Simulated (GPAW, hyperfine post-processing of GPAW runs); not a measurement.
# Reading the 7Li spectrum of LiMnF4

Calculated values: DFT, revPBE+U, plane-wave PAW, GPAW setups, collinear spin, scalar-relativistic (GPAW), contact and point-dipole shifts scaled to 340 K with Θ = 0 K (a pure Curie law); spin-only moments, above the ordering temperature.

```xyz
12
Lattice="2.9579 -4.0835 0.0000 2.9579 4.0835 0.0000 0.0000 0.0000 6.4315" Properties=species:S:1:pos:R:3 pbc="T T T"
Mn    0.0000    0.0000    3.2158
Mn    0.0000    0.0000    0.0000
F     4.6062    0.1119    4.8236
F     4.6062   -0.1119    1.6079
F     2.9579   -2.2566    3.0940
F     2.9579    2.2566    6.3097
F     2.9579   -2.2566    0.1218
F     2.9579    2.2566    3.3375
F     1.3097   -0.1119    1.6079
F     1.3097    0.1119    4.8236
Li    2.9579    1.1154    4.8236
Li    2.9579   -1.1154    1.6079
```

7Li MAS at 11.7 T (193.6 MHz), 20 kHz, 340 K; contact and dipolar shift alone, no orbital or quadrupolar part; lines under 1.5 % of the strongest are left out. Lines of the NMR spectrum (strongest = 100):

| position (ppm) | intensity |
| --- | --- |
| -444.2 | 4.6 |
| -340.9 | 15 |
| -237.6 | 33 |
| -134.3 | 55 |
| -31.0 | 49 |
| 72.3 | 41 |
| 175.6 | 77 |
| 278.9 | 95 |
| 382.2 | 100 |
| 485.5 | 49 |
| 588.8 | 19 |
| 692.1 | 4.7 |

**Question.** Which lines are isotropic ones rather than spinning sidebands, and which Li atoms give them?

Sidebands are spaced by 103 ppm (the spinning rate over the resonance of 193.6 MHz). An isotropic line need not be the tallest: it is the area-weighted centre of its own family of sidebands, and the one that stays put when the rate is changed. Isotropic shifts: 176 ppm for atom 11 and the 1 atom equivalent to it (6 Mn through links of 125 to 131° (6)), reduced anisotropy -540 ppm.

Measured cost: 85 s on 4 MPI ranks of Arm Neoverse V1, shared host (GPAW, SCF, revPBE+U, spin-polarised, LiMnF4, 12 atoms, k-mesh 4×4×3, cutoff 500 eV).

[Logs are printed without paths, hosts, clocks, repeated set-up lines and the standing remarks that a program may print on its own settings, such as how far it seeks lower states.]

[Hosts, paths, dates, database ids (printed as entryN), source tags and the programs' standing remarks are cut or masked in the printed files.]
